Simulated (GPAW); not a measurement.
# The (100) face of fcc Pb (6-atom slab): surface electronic structure, part 3 of 3

How far below the vacuum do the levels of the (100) face of fcc Pb (6-atom slab) lie, and where along the normal do they sit? Spin–orbit coupling is left out of the bands unless a step names it.

GPAW 26.7.0; DFT, PBEsol, PAW datasets of GPAW, plane waves, scalar-relativistic.

So far, work function, upper face (eV): step 3 (relaxation) 3.86.

### 4. Layer-resolved bands, DOS and potential

The main run: bands along the zone's path, each state's share in the top and middle regions, the DOS and the planar potential.

Input file run.py:

```python
import json
import numpy as np
from ase import Atoms
from ase.parallel import paropen
from gpaw import GPAW, PW, FermiDirac, Mixer, MixerDif, setup_paths

setup_paths.insert(0, '.')
atoms = Atoms(['Pb', 'Pb', 'Pb', 'Pb', 'Pb', 'Pb'],
              cell=[[3.500207, 0.0, 0.0], [-3.500207, 3.500207, 0.0], [0.0, 0.0, 26.3751]],
              scaled_positions=[[1.0, 1.0, 0.727182], [1.0, 0.5, 0.642349], [1.0, 1.0, 0.54692], [1.0, 0.5, 0.45308], [1.0, 1.0, 0.357665], [1.0, 0.5, 0.272812]],
              pbc=(True, True, True))
params = dict(mode=PW(420),
              xc='PBEsol',
              kpts={'size': (16, 16, 1), 'gamma': True},
              occupations=FermiDirac(0.05),
              nbands=-11,
              maxiter=200,
              txt='gs.txt',
              mixer=Mixer(0.05, 8, 80))
atoms.calc = calc = GPAW(**params)
atoms.get_potential_energy()
ef = calc.get_fermi_level()
nk, ns = len(calc.get_ibz_k_points()), calc.get_number_of_spins()
out = dict(free=atoms.get_potential_energy(force_consistent=True), ef=ef, nel=calc.get_number_of_electrons(), cell=atoms.cell[:], frac=atoms.get_scaled_positions(wrap=False),
           eig=[[calc.get_eigenvalues(k, s) for k in range(nk)] for s in range(ns)], forces=atoms.get_forces(apply_constraint=False))
out['v'] = calc.get_electrostatic_potential().mean(axis=(0, 1))
out['site_potential'] = calc.get_atomic_electrostatic_potentials()
dos = calc.dos(shift_fermi_level=False)
e = ef + np.arange(-30, 12, 0.05)
out['e'], out['dos'] = e - ef, dos.raw_dos(e, width=0.15)
kpts = [[0.5, 0.0, 0.0], [0.458333, 0.0, 0.0], [0.416667, 0.0, 0.0], [0.375, 0.0, 0.0], ..., [0.027778, 0.027778, 0.0]]  # list cut here
bands = calc.fixed_density(kpts=kpts, symmetry='off', txt='bands.txt', convergence={'bands': -2})
out['band_e'] = [[bands.get_eigenvalues(k, s) for k in range(len(kpts))] for s in range(ns)]
bands.write('bands.gpw', mode='all')
with paropen('out.json', 'w') as f:
    json.dump(out, f, default=lambda a: a.tolist())
```

On the command line:

```sh
$ gpaw-setup -f PBEsol Pb > setup.log
$ OMP_NUM_THREADS=1 mpirun -n 4 gpaw python run.py > run.log
```

Log:

```text
__  _  _
 | _ |_)|_||  |
 |__||  | ||/\| - 26.7.0

units:  Angstrom and eV
cores:  4
OpenMP: True

Versions:

Paths:

Git-hashes:

OMP_NUM_THREADS: 1

Environment variables:
  GPAW_CPUPY:          False
  GPAW_DEBUG:          False
  GPAW_MPI_BACKEND:    cgpaw
  GPAW_MPI_OPTIONS:    None
  GPAW_NO_C_EXTENSION: False
  GPAW_NO_GPU_MPI:     False
  GPAW_TRACE:          False
  GPAW_USE_GPUS:       False

Input parameters:
  mode=PW(ecut=420.0),
  kpts=MonkhorstPack(size=(16, 16, 1), gamma=True),
  maxiter=200,
  mixer=Pulay(name='pulay', nmaxold=8, beta=0.05, weight=80, sigma=0.015, g_ss=None),
  nbands=-11,
  occupations=Occupations(name='fermi-dirac', width=0.05, fixmagmom=False),
  xc=XC(name='PBEsol')

Diagonalizing LCAO Hamiltonian
Converting LCAO to pw mode

        Pb

            Pb

        Pb

            Pb

        Pb

            Pb

Atoms  # Å, Bohr magnetons
|   | symbol |        x |        y |         z |    initial magnetic moments |
|---|--------|----------|----------|-----------|-----------------------------|
| 0 |     Pb | 0.000000 | 3.500207 | 19.179498 | ( 0.0000,  0.0000,  0.0000) |
| 1 |     Pb | 1.750104 | 1.750104 | 16.942019 | ( 0.0000,  0.0000,  0.0000) |
| 2 |     Pb | 0.000000 | 3.500207 | 14.425070 | ( 0.0000,  0.0000,  0.0000) |
| 3 |     Pb | 1.750104 | 1.750104 | 11.950030 | ( 0.0000,  0.0000,  0.0000) |
| 4 |     Pb | 0.000000 | 3.500207 |  9.433450 | ( 0.0000,  0.0000,  0.0000) |
| 5 |     Pb | 1.750104 | 1.750104 |  7.195444 | ( 0.0000,  0.0000,  0.0000) |

Unit cell  # Å
| periodic |         x |        y |         z |   lengths |     angles |
|----------|-----------|----------|-----------|-----------|------------|
|      yes |  3.500207 | 0.000000 |  0.000000 |  3.500207 |  90.000000 |
|      yes | -3.500207 | 3.500207 |  0.000000 |  4.950040 |  90.000000 |
|      yes |  0.000000 | 0.000000 | 26.375100 | 26.375100 | 135.000000 |

Number of symmetries: 4
Symmetry operations  # r_c * U_cc + t_c -> r_c
|   | kind |            matrix            |
|---|------|------------------------------|
| 0 |  σ   |  1, 1, 0,  0,-1, 0,  0, 0, 1 |
| 1 |  E   |  1, 0, 0,  0, 1, 0,  0, 0, 1 |
| 2 |  C2  | -1, 0, 0,  0,-1, 0,  0, 0, 1 |
| 3 |  σ   | -1,-1, 0,  0, 1, 0,  0, 0, 1 |

BZ-sampling:
  Number of BZ points: 256
  Number of IBZ points: 73

  Monkhorst-Pack size: [16, 16, 1]
  Monkhorst-Pack shift: [0.03125, 0.03125, 0.0]

K-points  # in reciprocal-cell coordinates
|     |                                coordinates |     weight |
|-----|--------------------------------------------|------------|
|   0 | (  0.00000000,   0.00000000,   0.00000000) | 0.00390625 |
|   1 | (  0.06250000,  -0.12500000,   0.00000000) | 0.00781250 |
|   2 | (  0.06250000,  -0.06250000,   0.00000000) | 0.01562500 |
|   3 | (  0.06250000,   0.00000000,   0.00000000) | 0.00781250 |
|   4 | (  0.12500000,  -0.25000000,   0.00000000) | 0.00781250 |
|   5 | (  0.12500000,  -0.18750000,   0.00000000) | 0.01562500 |
|   6 | (  0.12500000,  -0.12500000,   0.00000000) | 0.01562500 |
|   7 | (  0.12500000,  -0.06250000,   0.00000000) | 0.01562500 |
|   8 | (  0.12500000,   0.00000000,   0.00000000) | 0.00781250 |
|   9 | (  0.18750000,  -0.37500000,   0.00000000) | 0.00781250 |
| ... |                                            |            |
|  72 | (  0.50000000,   0.50000000,   0.00000000) | 0.00781250 |

Plane wave coefficients: 6384
Cutoff: 420.0 eV

Spin-components: 1 (collinear spins)
Bands:           53
Projectors:      36
Spin-degeneracy: 2
Datatype:        complex128

  Storage: CPU
  Wave functions: 389_561_872 bytes (97_390_468 per core)
  Projectors: 154_354_704 bytes (38_588_676 per core)

Parallelization:
  kpt:    4
  domain: 1
  band:   1

Density:
  Valence electrons: 84.0
  Components: 1
  Grid points: [ 24  24 125]
  Charge: 0.0  # |e|

Potential:
  Grid points: [ 24  24 125]

species:
  Pb:
    name:    Lead
    Z:       82.0
    valence: 14
    core:    68
    charge:  0.0  # [|e|]
    compensation charges:
      type: gauss
      rc: 0.38  # [Å]
      lmax: 2
    cutoffs:
      filter: 2.36  # [Å]
      core: 2.43  # [Å]
    projectors
    | kind |    occ | energy [eV] | rcut [Å] |
    |------|--------|-------------|----------|
    |   6s |  2.000 |     -12.024 |    1.259 |
    |   6p |  2.000 |      -3.525 |    1.275 |
    |   5d | 10.000 |     -21.194 |    1.217 |
    |    s |        |      15.187 |    1.259 |
    |    p |        |      23.686 |    1.275 |
    |    d |        |       6.017 |    1.217 |

    Using partial waves for Pb as LCAO basis

Reference energy: -3402737.965563  # eV

eigensolver:
  PPCG
  Converge bands: occupied
  niter=2

density mixing:
  Pulay-Mixer
  Linear mixing parameters: 0.05
  Old densities: 8
  Fourier metric: weight=80, sigma=0.015

occupation numbers:
  Fermi-Dirac:
    width: 0.0500  # eV

poisson solver:
  ecut: 3360.0  # eV

xc functional:
  name: PBEsol with 2 nearest neighbor stencil

Initialization done in: 4.467 s

convergence criteria:
- Maximum [total energy] change in last 3 cyles: 0.0005 eV / valence electron
- Maximum integral of absolute [dens]ity change: 0.0001 electrons / valence electron
- Maximum integral of absolute [eigenst]ate change: 4e-08 eV^2 / valence electron
maximum number of iterations: 200

SCF iterations
|iter     |     time |      energy | eigst |  dens |
|---------|----------|-------------|-------|-------|
|iter:   1|       0s |  -24.637912 | -0.05 |       |
|iter:   2|       8s |  -24.653717 | -1.59 | -1.71 |
|iter:   3|      16s |  -24.616156c| -2.65 | -1.77 |
|iter:   4|      24s |  -24.566346 | -2.51 | -1.84 |
|iter:   5|      32s |  -24.554256 | -3.05 | -2.07 |
|iter:   6|      40s |  -24.552053c| -3.50 | -2.23 |
|iter:   7|      48s |  -24.551905c| -4.31 | -2.37 |
|iter:   8|      56s |  -24.550820c| -3.94 | -2.43 |
|iter:   9|      64s |  -24.550994c| -4.42 | -3.02 |
|iter:  10|      72s |  -24.550985c| -5.18 | -3.39 |
|iter:  11|      80s |  -24.550981c| -5.28 | -3.58 |
|iter:  12|      87s |  -24.550990c| -6.03 | -3.84 |
|iter:  13|      95s |  -24.551006c| -5.67 | -3.81 |
|iter:  14|     104s |  -24.551007c| -6.52 | -4.38c|
|iter:  15|     111s |  -24.551007c| -7.10 | -4.45c|
|iter:  16|     119s |  -24.551007c| -7.50c| -4.44c|

Converged in 16 steps
SCF loop duration: 126.530 s (7.908 s/step)
Energy contributions relative to reference atoms: (reference = -3402737.965563)

Energy contributions:
  Kinetic:          48.533410
  Coulomb:         -49.420766
  Zero:              0.353598
  External:          0.000000
  Xc:              -24.008021
  Entropy:          -0.018459
  Spinorbit:         0.000000
  ----------------------------
  Free energy:     -24.560237
  Extrapolated:    -24.551007

dipole moment: (-44.423374, -44.423382, 0.000058)  # |e|*Ang

Fermi level: 2.530
Eigenvalues  # (at kpt = [0.000, 0.000, 0.000])
| band index |      eig [eV] | occ [0-2] |
|------------|---------------|-----------|
|          0 |       -14.662 |     2.000 |
|        ... |               |           |
|         30 |        -9.175 |     2.000 |
|         31 |        -8.901 |     2.000 |
|         32 |        -8.132 |     2.000 |
|         33 |        -6.825 |     2.000 |
|         34 |        -5.466 |     2.000 |
|         35 |        -4.490 |     2.000 |
|         36 |        -0.214 |     2.000 |
|         37 |         1.177 |     2.000 |
|         38 |         2.903 |     0.001 |
|         39 |         4.594 |     0.000 |
|         40 |         4.594 |     0.000 |
|         41 |         4.660 |     0.000 |
|         42 |         4.964 |     0.000 |
|         43 |         4.964 |     0.000 |
|         44 |         5.842 |     0.000 |
|         45 |         5.864 |     0.000 |
|        ... |               |           |
|         52 |         8.685 |     0.000 |

No gap
No difference between direct/indirect transitions

Forces  # eV/Ang
|        x |        y |        z |
|----------|----------|----------|
|  0.00000 |  0.00000 |  0.04272 |  # Pb   0
|  0.00000 |  0.00000 | -0.05471 |  # Pb   1
|  0.00000 |  0.00000 | -0.11589 |  # Pb   2
|  0.00000 |  0.00000 |  0.11662 |  # Pb   3
| -0.00000 | -0.00000 |  0.05266 |  # Pb   4
| -0.00000 |  0.00000 | -0.04063 |  # Pb   5

Force computation time: 0.513  # s
```

The job ended after 4.2 min (4 MPI ranks of Intel Xeon 6975P-C (Granite Rapids), shared host; 17 min of CPU time).

This step gave:

- free energy: -24.56 eV
- work function, upper face: 3.861 eV
- work function, lower face: 3.861 eV
- DOS at the Fermi level: 2.221 states/eV/cell

A(k,E), total over k along the path and E. Zero: Fermi level.

Values in eV⁻¹, 12 rows by 16 columns, each cell a mean:
```
2.90 1.61 2.07 2.74 1.57 1.10 0.99 1.09 1.41 1.80 2.91 2.31 2.31 1.57 1.10 0.99
3.44 1.85 2.06 1.52 1.12 1.25 1.10 1.17 2.10 2.39 2.40 1.86 1.36 1.12 1.25 1.10
1.82 2.38 2.39 1.04 0.82 1.28 0.48 0.27 2.03 2.30 0.86 1.57 1.11 0.82 1.28 0.48
1.74 3.14 2.95 0.81 0.68 1.31 1.05 0.70 1.71 2.55 1.06 1.58 0.96 0.68 1.31 1.05
2.54 3.68 1.91 0.72 0.71 1.74 1.26 1.61 1.48 2.44 1.62 1.91 0.81 0.71 1.74 1.26
2.63 1.39 0.43 0.94 0.93 1.54 1.54 1.40 2.36 2.47 2.30 1.61 0.94 0.93 1.54 1.54
1.89 0.30 0.12 0.18 0.23 0.51 1.87 1.84 1.15 0.49 1.74 0.34 0.18 0.23 0.51 1.87
0.31 0.13 0.08 0.07 0.07 0.11 1.19 1.40 0.22 0.15 0.23 0.11 0.07 0.07 0.11 1.19
0.22 0.12 0.07 0.06 0.05 0.07 0.17 0.18 0.11 0.12 0.12 0.08 0.06 0.05 0.07 0.17
0.55 0.24 0.13 0.08 0.08 0.10 0.08 0.08 0.14 0.20 0.13 0.12 0.09 0.08 0.10 0.08
4.40 1.87 0.97 0.58 0.50 0.58 0.11 0.09 0.78 1.36 0.37 0.79 0.58 0.50 0.58 0.11
1.76 1.55 1.08 0.91 0.87 1.33 0.75 0.43 2.10 2.15 2.79 1.36 0.93 0.87 1.33 0.75
```
Columns: k along the path (Å⁻¹) from 0 to 5.07 (not evenly spaced); rows upwards: E (eV) from -7.7 to 1.82.

A(k,E), top over k along the path and E. Zero: Fermi level.

Ten even steps from '0' (0.01 eV⁻¹) to '9' (2.19 eV⁻¹), each cell a mean:
```
342222433110101222332344231101
543224301122221212664332011222
742323201211121233443312012111
422323122211101233312121222110
224333201121000144201222011100
332352100211000133102211002110
125662100212101145212131002120
136532222231121223321232222211
354421000131222124321310001312
243101100122111344543211001221
541000111013333321332101110233
420000000012333200132000000123
100000000002212100000000000022
000000000000221000000000000002
000000000000000000000000000000
000000000000000000000000000000
000000000000000000000000000000
000000000000000000000000000000
321000000000000000000000000000
974211000100000023100110001000
242221111121000233413211111210
031112101123001411462221011230
```
Columns: k along the path (Å⁻¹) from 0 to 5.07 (not evenly spaced); rows upwards: E (eV) from -7.7 to 1.82.

A(k,E), middle over k along the path and E. Zero: Fermi level.

Ten even steps from '_' (0.01 eV⁻¹) to '@' (2.26 eV⁻¹), each cell a mean:
```
--++....----++----....______........::--..::==--::--....____
--==..::--**--__..::....::::..::....++++::::::--__::..::..::
++--..------..__..--......::..::--::====--::::..__..::......
==::::----::......::......__..::------..::..--......::......
::::==--::::..____..::________..==--::__..::::..____..::____
==--::----..______......______::--==..__::::..______......__
::::====--..______....::..__....::==..........______....::..
..==**++==::..............::....::--::::....::............::
==******--..______..::..::--::..::==::::..::::______..::..::
------..__::..____::--..____..::++==--::----::..__..::::..__
----::______..::::..::--......--::::==::--::__..::::..--::..
++::________________..::....::--..__::++--____________..::..
..____________________----::==::______..________________--::
______________________..====--__________________________..==
____________________________________________________________
____________________________________________________________
____________________________________________________________
____________________________________________________________
--..________________________________________________________
@@**--::::....____....__________::::______......____..______
--==--..............::..______..::----..::............::____
__--::..______________..____..==::::++**::______________..__
```
Columns: k along the path (Å⁻¹) from 0 to 5.07 (not evenly spaced); rows upwards: E (eV) from -7.7 to 1.82.

Peaks of A(k,E) at the labelled points: for each region the eleven nearest the zero at most, each over 6 % of that point's highest, and the highest may be left out; weight and spread sum the levels within three half widths or 0.3 eV, so near peaks share levels. Peaks of the spectral function, the first 40 of 72 rows:

```tsv
point	weight on	E (eV)	A (1/eV)	weight near the peak	rms spread of levels (eV)
(½,0)	total	-6.6	8.788	6	0.062
(½,0)	total	-3.22	4.069	4	0.189
(½,0)	total	-2.88	4.141	4	0.189
(½,0)	total	-1.98	3.553	2	0
(½,0)	total	-0.6	3.536	2	0
(½,0)	total	0.46	4.548	4	0.171
(½,0)	total	0.78	5.171	6	0.262
(½,0)	total	1.02	4.804	6	0.262
(½,0)	total	1.66	2.201	3	0.284
(½,0)	top	-6.58	2.902	1.998	0.064
(½,0)	top	-3.2	1.254	1.444	0.183
(½,0)	top	-2.88	1.693	1.444	0.183
(½,0)	top	-1.98	0.985	0.535	0
(½,0)	top	-0.6	0.963	0.533	0
(½,0)	top	0.8	2.057	2.159	0.24
(½,0)	top	1.02	1.884	2.159	0.24
(½,0)	top	1.64	0.705	1.086	0.269
(½,0)	middle	-6.62	3.053	2.003	0.047
(½,0)	middle	-3.24	1.584	1.113	0.146
(½,0)	middle	-1.98	1.581	0.928	0
(½,0)	middle	-0.6	1.608	0.932	0
(½,0)	middle	0.44	1.883	1.26	0.132
(½,0)	middle	1.04	1.041	0.652	0.142
(½,0)	middle	1.66	0.795	0.829	0.301
Γ	total	-7.02	1.668	1	0
Γ	total	-2.74	1.654	1	0
Γ	total	-1.36	1.68	1	0
Γ	total	0.38	1.736	1	0
Γ	top	-7.02	0.516	0.304	0
Γ	top	-2.74	0.485	0.29	0
Γ	top	-1.36	0.67	0.403	0
Γ	top	0.38	0.61	0.353	0
Γ	middle	-7.02	0.636	0.392	0
Γ	middle	-2.74	0.683	0.42	0
Γ	middle	-1.36	0.338	0.193	0
Γ	middle	0.38	0.506	0.291	0
(0,½)	total	-3.94	3.342	2	0
(0,½)	total	-2.96	3.391	2	0
(0,½)	total	-1.66	3.304	2	0
(0,½)	total	1.02	3.252	2	0
```

The planar mean, electrostatic potential oscillates, so the rows of the table below give means over windows of 2.43 Å about each position, cut where the curve ends. Its maxima inside the range that stand out by 2 % of the span (Å: eV): 8.3: -1.28, 10.7: 0.296, 13.2: 0.0756, 15.7: 0.298, 18.0: -1.28. Its minima: 7.2: -18.3, 9.4: -18.3, 11.9: -18.4, 14.5: -18.4, 17.0: -18.3, 19.2: -18.3.

From the Fermi level. Planar mean, electrostatic potential against z; means over each step:

z (Å), planar mean, electrostatic potential (eV) and a bar from the least value:
```
     1.22        3.9 ##############################
     3.65        3.8 ##############################
     6.08       -2.8 ###############
     8.51       -9.2 
    10.94       -7.0 #####
    13.37       -7.3 ####
    15.80       -6.9 #####
    18.23       -9.2 
    20.66        0.2 ######################
    23.09        3.9 ##############################
    25.52        3.9 ##############################
```

The DOS has structure finer than the step of the table below, so its rows give means over 0.5 eV, whole bins alone (the curve runs from -18.6 to 1.3 eV). Peaks (eV: height): -16.90: 131.

Table of DOS by E, zero at the Fermi level; means over each step:

```tsv
E (eV)	DOS (states/eV/cell)
-18.0	0
-17.5	2.81
-17.0	93.8
-16.5	23.4
-16.0	8.0e-4
-15.5	0
-15.0	0
-14.5	0
-14.0	0
-13.5	0
-13.0	0
-12.5	0
-12.0	0.0295
-11.5	0.589
-11.0	0.989
-10.5	1.37
-10.0	1.52
-9.5	1.69
-9.0	2.24
-8.5	2.57
-8.0	3.59
-7.5	3.97
-7.0	4.15
-6.5	1.30
-6.0	0.00105
-5.5	0
-5.0	0
-4.5	0.00155
-4.0	0.476
-3.5	1.33
-3.0	2.42
-2.5	4.76
-2.0	3.74
-1.5	3.58
-1.0	3.35
-0.5	2.97
0.0	2.75
0.5	3.57
1.0	4.49
```

Electrostatic potential energy averaged over the atom's compensation charge by atom:

```tsv
atom	electrostatic potential energy averaged over the atom's compensation charge (eV)
Pb1	-121
Pb2	-121
Pb3	-121
Pb4	-121
Pb5	-121
Pb6	-121
```

States with weight above 0.08 nearest the zero at (½,0) of the zone, within the window kept, -8.0 to 1.8 eV (levels that the program groups as degenerate share a row):

```tsv
E (eV)	weight, total	weight, top	weight, middle
-6.62	2.00	0.58	0.83
-6.51	2.00	0.87	0.25
-3.25	2.00	0.55	0.91
-2.87	2.00	0.90	0.20
-1.98	2.00	0.54	0.93
-0.59	2.00	0.53	0.93
0.43	2.00	0.48	1.03
0.77	2.00	0.89	0.23
1.07	2.00	0.79	0.42
1.67	1.00	0.30	0.41
```

States with weight above 0.08 nearest the zero at Γ of the zone, within the window kept, -8.0 to 1.8 eV (levels that the program groups as degenerate share a row):

```tsv
E (eV)	weight, total	weight, top	weight, middle
-8.00	1.00	0.43	0.13
-7.02	1.00	0.30	0.39
-2.74	1.00	0.29	0.42
-1.35	1.00	0.40	0.19
0.37	1.00	0.35	0.29
```

States with weight above 0.08 nearest the zero at (0,½) of the zone, within the window kept, -8.0 to 1.8 eV (levels that the program groups as degenerate share a row):

```tsv
E (eV)	weight, total	weight, top	weight, middle
-3.94	2.00	0.50	1.01
-2.97	2.00	0.88	0.25
-1.66	2.00	0.62	0.77
1.03	2.00	0.63	0.73
```

States with weight above 0.08 nearest the zero at (½,½) of the zone, within the window kept, -8.0 to 1.8 eV (levels that the program groups as degenerate share a row):

```tsv
E (eV)	weight, total	weight, top	weight, middle
-3.94	2.00	0.50	1.01
-2.97	2.00	0.88	0.25
-1.66	2.00	0.62	0.77
1.03	2.00	0.63	0.73
```

The largest force component on a free atom is 0.055 eV/Å, a little over the usual target of 0.03 eV/Å.

### 5. Summary of results

- work function: 3.86 eV

What this shows: The Fermi level of the (100) face of fcc Pb (6-atom slab) lies 3.86 eV below the vacuum. No level with weight over 0.3 between −3.0 and 1.8 eV at the labelled points has over 36 % of its weight in the top region and under 6 % in the middle, the test used here for a surface state; levels near these limits can still be surface states of a thicker slab. Small or evenly spaced maxima in the DOS and spectra can be ripples of the k-mesh or the slab's few quantum-well levels. Spin–orbit coupling is left out, which matters for the heavy atoms here. The slab's own atoms span 12.0 Å, so bulk bands appear as a few quantum-well levels, and states of the two faces can mix.

[Logs are printed without paths, hosts, clocks, repeated set-up lines and the standing remarks that a program may print on its own settings, such as how far it seeks lower states.]

[Hosts, paths, dates, database ids (printed as entryN), source tags and the programs' standing remarks are cut or masked in the printed files.]

[Maps of the electrostatic potential energy from the unnamed code leave out the sawtooth potential of an applied field or a dipole correction, so their vacuum need not be flat; work functions include it.]
